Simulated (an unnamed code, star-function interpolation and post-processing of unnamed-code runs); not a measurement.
# Ten-year retention of trapped holes in diamond and the equivalent bake at 523 K

## Problem

A charge-trap memory keeps its information as long as carriers stay on deep defects. Ten years cannot be waited out, so retention is tested by a short bake at a higher temperature. Consider a model layer based on diamond (space group Fd-3m) that holds holes on seven kinds of defects in equal numbers. Disorder spreads each level into a Gaussian of standard deviation $\sigma$.

| quantity | symbol | value | unit | origin |
| --- | --- | --- | --- | --- |
| band gap at this level | $E_g$ | 4.020 | eV | computed [1] |
| band gap | $E_g^{\rm exp}$ | 5.47 | eV | measured [2] |
| density-of-states mass of holes | $m^*$ | 0.974 | m₀ | computed [3] |
| capture cross-section | $\sigma_c$ | 1×10⁻¹⁵ | cm² | assumed, of atomic size |
| Gaussian spread of each level in a disordered layer | $\sigma$ | 0.16 | eV | chosen condition |
| temperature | $T$ | 328 | K | chosen condition |
| time | $t$ | 3.156×10⁸ | s | chosen condition |
| temperature of the bake | $T_2$ | 523 | K | chosen condition |

[1] Computed: unnamed code, plane-wave PAW DFT, PBEsol; total energies of defect supercells, corrected by the Ewald point-charge term and potential alignment at far atoms.

[2] Measured: "Enhanced Electron Emission Performance and Air‐Surface Stability in ScO‐Terminated Diamond for Thermionic Energy Converters" (2024, PubMed Central 11600692); Literature experimental gap used as input, no source or temperature given; indirect gap of diamond.

[3] Computed: star-function interpolation and post-processing of unnamed-code runs, DFT r2SCAN, scalar-relativistic, plane waves, PAW; PAW set soft_1.

Constants: $k_B$ = 8.6173×10⁻⁵ eV/K; $m_0$ = 9.1094×10⁻³¹ kg; $k_B$ = 1.3806×10⁻²³ J/K; $h$ = 6.6261×10⁻³⁴ J s.

The depths $E_t$ are computed for isolated defects in the crystal. The subscript C marks a substitutional atom, $i$ an interstitial. Starting structures of one or more of the runs came from the Crystallography Open Database.

Equilibrium levels and their depth E_t from the valence edge (computed: unnamed code, plane-wave PAW DFT, PBEsol; total energies of defect supercells, corrected by the Ewald point-charge term and potential alignment at far atoms):

| defect | level | sites in the cell | E_t (eV) |
| --- | --- | --- | --- |
| Al_C | (0/−1) | 128 | 0.772 |
| Ni_C | (+1/0) | 128 | 1.095 |
| B_i | (+1/0) | 128 | 1.158 |
| Zn_C | (0/−1) | 128 | 1.486 |
| Mg_i | (+2/+1) | 128 | 1.758 |
| Pt_C | (+1/0) | 128 | 1.960 |
| Ta_C | (+1/0) | 128 | 2.221 |

(a) Derive the rate at which a trap emits its hole, and find the depth that divides emptied from filled traps after the storage time $t$ at temperature $T$.

(b) What share of the holes is left if this division is taken as a sharp step? Where should the step stand?

(c) Compare with the full integral, and find the loss per decade of time.

(d) How long a bake at $T_2$ stands for the storage, and which losses does it fail to represent?

## Emission from detailed balance

Let a trap hold a hole with probability $f_h$. In equilibrium, capture by empty traps balances emission from filled ones:

$$e\,f_h=\sigma_c v_{\rm th}\,p\,(1-f_h).$$

With energies measured from the valence edge, Fermi level $E_F$ and a degeneracy ratio of one,

$$\frac{1-f_h}{f_h}=e^{(E_F-E_t)/k_BT},\qquad p=N e^{-E_F/k_BT}.$$

The second relation assumes a dilute hole gas. The Fermi level cancels in the product:

$$e=\nu e^{-E_t/k_BT},\qquad \nu=\sigma_c v_{\rm th}N.$$

For a parabolic band, $N$ is the density of states weighted with the Boltzmann factor:

$$N=\frac{4\pi(2m^*)^{3/2}}{h^3}\int_0^\infty\!\sqrt{\varepsilon}\,e^{-\varepsilon/k_BT}d\varepsilon
=2\left(\frac{2\pi m^*k_BT}{h^2}\right)^{3/2},$$

since the integral equals $\tfrac{\sqrt\pi}{2}(k_BT)^{3/2}$. The thermal velocity follows from $\tfrac12m^*v_{\rm th}^2=\tfrac32k_BT$. The numbers are

$$k_BT=8.6173\times10^{-5}\times328=0.02826\ \text{eV},$$

$$v_{\rm th}=\sqrt{\frac{3\times1.3806\times10^{-23}\times328}{0.974\times9.1094\times10^{-31}}}\times100=1.24\times10^{7}\ \text{cm/s},$$

where the factor 100 converts m/s to cm/s, and

$$N=2\left(\frac{2.524\times10^{-50}}{(6.6261\times10^{-34})^2}\right)^{3/2}\times10^{-6}=2.76\times10^{19}\ \text{cm}^{-3}.$$

Here $2.524\times10^{-50}$ is $2\pi m^*k_BT$ in SI units, and $10^{-6}$ converts m⁻³ to cm⁻³. Hence

$$\nu=10^{-15}\times1.24\times10^{7}\times2.76\times10^{19}=3.42\times10^{11}\ \text{s}^{-1}.$$

## The demarcation energy and its centre

Without retrapping, $dn/dt=-en$, so a trap of depth $E$ keeps its hole with probability

$$s(E)=\exp\left(-\nu t\,e^{-E/k_BT}\right).$$

This rises from zero to one within a few $k_BT$ around the energy where $et=1$:

$$E_d=k_BT\ln(\nu t)=0.02826\times\ln(3.42\times10^{11}\times3.156\times10^{8})=1.304\ \text{eV}.$$

The rise is not symmetric. Put $u=\nu t\,e^{-E/k_BT}$, so that $E=E_d-k_BT\ln u$. The centre of gravity of the slope $ds/dE$ is then

$$E_d'=\int_0^\infty(E_d-k_BT\ln u)\,e^{-u}du=E_d+\gamma k_BT,$$

because $\int_0^\infty e^{-u}\ln u\,du=-\gamma$. Thus

$$E_d'=1.304+0.577\times0.02826=1.320\ \text{eV}.$$

## Share left by the sharp step

The part of a Gaussian level deeper than $E$ is

$$S(E)=\int_E^\infty\frac{e^{-(x-E_t)^2/2\sigma^2}}{\sigma\sqrt{2\pi}}dx=\tfrac12\,\mathrm{erfc}\frac{E-E_t}{\sqrt2\,\sigma}.$$

For interstitial boron and the step at $E_d$, the edge lies $(1.304-1.158)/0.16\approx0.91$ standard deviations above the level. A table of the normal distribution gives the tail, 0.181. The other entries follow in the same way.

Share left on each level by the sharp step (½ erfc[(E − E_t)/√2σ]):

| E_t (eV) | step at E_d | step at E_d′ |
| --- | --- | --- |
| 0.772 | 0 | 0 |
| 1.095 | 0.096 | 0.080 |
| 1.158 | 0.181 | 0.156 |
| 1.486 | 0.872 | 0.850 |
| 1.758 | 0.998 | 0.997 |
| 1.960 | 1.000 | 1.000 |
| 2.221 | 1.000 | 1.000 |

The means of the two columns are

$$f=\frac{0+0.096+0.181+0.872+0.998+1+1}{7}=0.592,$$

$$f'=\frac{0+0.080+0.156+0.850+0.997+1+1}{7}=0.583.$$

Four of the seven levels lie deeper than $E_d'$, and the result is close to that simple count.

## Loss per decade

A tenfold time moves the edge by $k_BT\ln10$. With $g$ the mean of the seven Gaussians, the loss per decade around ten years is

$$s_{10}=100\ln10\times0.02826\times\frac17\sum_{E_t}\frac{e^{-(1.320-E_t)^2/(2\times0.16^2)}}{0.16\sqrt{2\pi}}=3.7\ \%$$

of the initial charge.

## The equivalent bake

Two anneals put the edge at the same depth if $k_BT\ln(\nu t)$ is the same. Since $v_{\rm th}\propto T^{1/2}$ and $N\propto T^{3/2}$, a constant $\sigma_c$ gives $\nu\propto T^2$, and

$$t_2=\frac{e^{E_d/k_BT_2}}{\nu\,(T_2/T)^2}=\frac{\exp\left[1.304/(8.6173\times10^{-5}\times523)\right]}{3.42\times10^{11}\times(523/328)^2}=\frac{3.679\times10^{12}}{8.695\times10^{11}}=4.2\ \text{s}.$$

The match is not exact, because Euler's shift grows with temperature. Equating the centres instead multiplies the time by $e^{-\gamma(1-T/T_2)}$, which makes it about a fifth shorter. The effect on the share is only about half a per cent of the initial charge.

## Comparison with the full integral

The reference integrates each Gaussian times $s(E)$ numerically and averages over the levels. A trapezoidal sum with steps well below $k_BT$ is enough to repeat it.

| quantity | estimate | reference | unit | estimate less reference |
| --- | --- | --- | --- | --- |
| share left: step at E_d against the full integral | 0.592 | 0.584 (a) | – | +0.0080 |
| share left: step at E_d′ | 0.583 | 0.584 (a) | – | −0.0010 |

(a) Numerical integral of each Gaussian times exp(−νt e^(−E/kT)), averaged over the levels.

The step at $E_d$ keeps slightly too much charge because it stands $\gamma k_BT$ too shallow. The step at $E_d'$ agrees to one unit in the last digit, helped by a cancellation. Integration by parts turns the full share into the average of $S$ over the slope $ds/dE$, whose variance is $\pi^2(k_BT)^2/6$. Expanding $S$ about $E_d'$ leaves a correction

$$\frac{\pi^2}{12}(k_BT)^2\,\frac{E_d'-E_t}{\sigma^2}\,\frac{e^{-(E_d'-E_t)^2/2\sigma^2}}{\sigma\sqrt{2\pi}}$$

for each level. It reaches about 0.006, positive for levels shallower than $E_d'$ and negative for deeper ones, so most of it averages out here.

## How far the answer holds for diamond

Both calculations share the same depths, spread and $\nu$, so their agreement tests only the step. The depths are the larger doubt. The computed gap is $5.47-4.020=1.45$ eV below the measured indirect gap, and a depth could be wrong by as much as that. If part of the missing gap lies below the defect levels, as is plausible, the true traps are deeper and hold more. Ni and B lie only about 0.2 eV on the shallow side of the edge; each would add roughly a tenth to the share if it crossed well to the other side.

The cross-section enters only through a logarithm: a factor of ten moves the share by the same 3.7 % as a decade of time. One value for all traps is nevertheless crude. A hole leaving a (0/−1) level leaves a negative centre, which attracts holes and should have a larger $\sigma_c$. A hundredfold increase would bring the edge close to the Zn level and leave little more than half of its holes.

The bake time does not depend on the computed depths, which makes it firmer than the share. It varies as $\sigma_c^{-(1-T/T_2)}$, roughly the power −0.4. It represents thermal emission only. Tunnelling out of the layer depends weakly on temperature, so a bake of seconds would miss nearly all that happens in ten years. An electric field lowers the barriers and must be the same in both tests.

Within this model, then, about 58 % of the holes remain after ten years at 328 K, and about four seconds at 523 K stand for that storage.

## Rule of thumb

For $\nu$ of a few $10^{11}$ s⁻¹, a trap must be deeper than about $47\,k_BT$ to hold its charge for ten years, and every further decade of time asks for $2.3\,k_BT$ more. A spread level should lie about $2\sigma$ deeper still if nearly all its charge is to stay. The rule fails where tunnelling, strong fields or retrapping control the loss. The demarcation energy serves as an activation energy only for the chosen storage; another time or temperature has its own.

Measured cost of this study's runs, whether or not they are used above (unnamed code), on shared hosts:

| run | level | formula | atoms | charge | k-mesh | cutoff | dense mesh | hardware | runs | wall time |
| --- | --- | --- | --- | --- | --- | --- | --- | --- | --- | --- |
| relaxation of atoms | PBEsol | various | 128 to 129 | -2 to +1 | 1×1×1 | 420 eV | – | 4 threads of Arm Neoverse V1 | 21 | 87 s to 6.4 min each |
| relaxation of atoms | PBEsol, spin-polarised | various | 128 to 129 | -2 to +2 | 1×1×1 | 420 eV | – | 4 threads of Arm Neoverse V1 | 29 | 3.3 to 19 min each |
| SCF, from a saved state | PBEsol | various | 128 to 129 | -2 to +1 | 2×2×2 | 420 eV | – | 4 threads of Arm Neoverse V1 | 28 | 87 s to 2.9 min each |
| SCF, from a saved state | PBEsol, spin-polarised | various | 128 to 129 | 0 | 2×2×2 | 420 eV | – | 4 threads of Arm Neoverse V1 | 26 | 3.5 to 7.5 min each |
| SCF and fields at the nuclei, from a saved state | PBEsol, spin-polarised | various | 128 to 129 | -2 to +2 | 2×2×2 | 420 eV | – | 4 threads of Arm Neoverse V1 | 28 | 3.5 to 7 min each |
| SCF and bands | PBEsol | C | 2 | 0 | 8×8×8 | 420 eV | – | 4 threads of Arm Neoverse V1 | 11 | 0.62 to 0.79 s each |
| place-levels (post-processing) | PBEsol | various | 128 to 129 | 0 | – | – | – | 4 threads of Arm Neoverse V1 | 11 | 0.53 to 1.1 s each |
| relaxation of atoms and bands | PBEsol | C | 2 | 0 | 4×4×4 | 420 eV | – | 4 threads of Arm Neoverse V1 | 10 | 0.6 to 0.76 s each |
| relaxation of atoms | PBEsol | various | 128 to 129 | -1 to +2 | 1×1×1 | 420 eV | – | 4 threads of Arm Neoverse V2 | 7 | 97 s to 5.1 min each |
| relaxation of atoms | PBEsol, spin-polarised | various | 128 to 129 | -1 to +1 | 1×1×1 | 420 eV | – | 4 threads of Arm Neoverse V2 | 8 | 2.6 to 8.2 min each |
| relaxation of atoms and bands | PBEsol | C | 2 | 0 | 4×4×4 | 420 eV | – | 4 threads of Arm Neoverse V2 | 4 | 0.5 to 0.66 s each |
| SCF, from a saved state | PBEsol | various | 128 to 129 | -1 to +2 | 2×2×2 | 420 eV | – | 4 threads of Arm Neoverse V2 | 11 | 73 s to 2.1 min each |
| SCF and fields at the nuclei, from a saved state | PBEsol, spin-polarised | various | 128 to 129 | -1 to +1 | 2×2×2 | 420 eV | – | 4 threads of Arm Neoverse V2 | 8 | 3.6 to 4.4 min each |
| SCF and bands | PBEsol | C | 2 | 0 | 8×8×8 | 420 eV | – | 4 threads of Arm Neoverse V2 | 4 | 0.48 to 0.56 s each |
| place-levels (post-processing) | PBEsol | various | 128 to 129 | 0 | – | – | – | 4 threads of Arm Neoverse V2 | 4 | 0.42 to 0.77 s each |
| relaxation of atoms | PBEsol, spin-polarised | AsC126 | 127 | -2 to +1 | 1×1×1 | 420 eV | – | 4 threads of Intel Xeon Platinum 8175M at 2.50GHz (Skylake/Cascade Lake) | 4 | 4.2 to 7.6 min each |
| relaxation of atoms | PBEsol | AsC126 | 127 | -1 to +1 | 1×1×1 | 420 eV | – | 4 threads of Intel Xeon Platinum 8175M at 2.50GHz (Skylake/Cascade Lake) | 2 | 2.1 to 3.5 min each |
| relaxation of atoms and bands | PBEsol | C | 2 | 0 | 4×4×4 | 420 eV | – | 4 threads of Intel Xeon Platinum 8175M at 2.50GHz (Skylake/Cascade Lake) | 1 | 1.3 s |
| SCF and fields at the nuclei, from a saved state | PBEsol, spin-polarised | AsC126 | 127 | -2 to +1 | 2×2×2 | 420 eV | – | 4 threads of Intel Xeon Platinum 8175M at 2.50GHz (Skylake/Cascade Lake) | 4 | 3 to 5.3 min each |
| SCF, from a saved state | PBEsol, spin-polarised | AsC126 | 127 | 0 | 2×2×2 | 420 eV | – | 4 threads of Intel Xeon Platinum 8175M at 2.50GHz (Skylake/Cascade Lake) | 5 | 2.7 to 4.5 min each |
| SCF, from a saved state | PBEsol | AsC126 | 127 | -1 to +1 | 2×2×2 | 420 eV | – | 4 threads of Intel Xeon Platinum 8175M at 2.50GHz (Skylake/Cascade Lake) | 2 | 2.1 to 2.2 min each |
| SCF and bands | PBEsol | C | 2 | 0 | 8×8×8 | 420 eV | – | 4 threads of Intel Xeon Platinum 8175M at 2.50GHz (Skylake/Cascade Lake) | 1 | 1 s |
| place-levels (post-processing) | PBEsol | AsC126 | 127 | 0 | – | – | – | 4 threads of Intel Xeon Platinum 8175M at 2.50GHz (Skylake/Cascade Lake) | 1 | 2.3 s |
| SCF | r2SCAN | C | 128 | 0 | 2×2×2 | 500 eV | – | 4 threads of Intel Xeon Platinum 8175M at 2.50GHz (Skylake/Cascade Lake) | 1 | 35 s |
| SCF and bands | r2SCAN | C | 2 | 0 | 13×13×13 | 500 eV | – | 4 threads of Intel Xeon Platinum 8175M at 2.50GHz (Skylake/Cascade Lake) | 1 | 2.6 s |
| SCF, from a saved state | PBEsol, spin-polarised | ScC127; AlSiC126 | 128 | 0 | 2×2×2 | 420 eV | – | 4 threads of Arm Neoverse V2 | 6 | 3 to 4.4 min each |
| cell relaxation | PBEsol | C | 2 | 0 | 13×13×13 | 420 eV | – | 4 threads of Arm Neoverse V1 | 1 | 1.3 s |
| DFPT phonons | PBEsol | C | 2 | 0 | 11×11×11 | 420 eV | – | 4 threads of Arm Neoverse V1 | 1 | 5.4 s |
| SCF | PBEsol | C | 2 to 128 | 0 | 1×1×1 to 13×13×13 | 420 eV | – | 4 threads of Arm Neoverse V1 | 2 | 0.29 to 5.6 s each |
| SCF | r2SCAN | C | 128 | 0 | 2×2×2 | 500 eV | – | 4 threads of Arm Neoverse V1 | 1 | 31 s |
| SCF and bands | r2SCAN | C | 2 | 0 | 13×13×13 | 500 eV | – | 4 threads of Arm Neoverse V1 | 1 | 1.5 s |
| cell relaxation | PBEsol | various | 1 to 12 | 0 | 7×7×7 to 17×17×17 | 420 eV | – | 2 threads of Arm Neoverse V2 | 14 | 1.6 to 45 s each |
| cell relaxation | PBEsol, spin-polarised | Ni | 1 | 0 | 19×19×19 | 420 eV | – | 2 threads of Arm Neoverse V2 | 1 | 19 s |
| cell relaxation | r2SCAN | C | 2 | 0 | 8×8×8 | 500 eV | – | 4 threads of Intel Xeon Platinum 8559C (Emerald Rapids) | 2 | 0.63 to 0.84 s each |
| SCF | r2SCAN | C | 2 | 0 | 8×8×8 | 500 eV | – | 4 threads of Intel Xeon Platinum 8559C (Emerald Rapids) | 1 | 0.32 s |
| SCF, dense-mesh levels and bands, from a saved state | r2SCAN | C | 2 | 0 | 8×8×8 | 500 eV | 16×16×16 | 4 threads of Intel Xeon Platinum 8559C (Emerald Rapids) | 1 | 0.52 s |
| relaxation of atoms | PBEsol | N; H | 2 | 0 | 1×1×1 | 420 eV | – | 2 threads of Arm Neoverse V2 | 2 | 4.5 to 9.5 s each |

Each time is that of one step. Some steps read the files of earlier runs, which need not all be listed here.
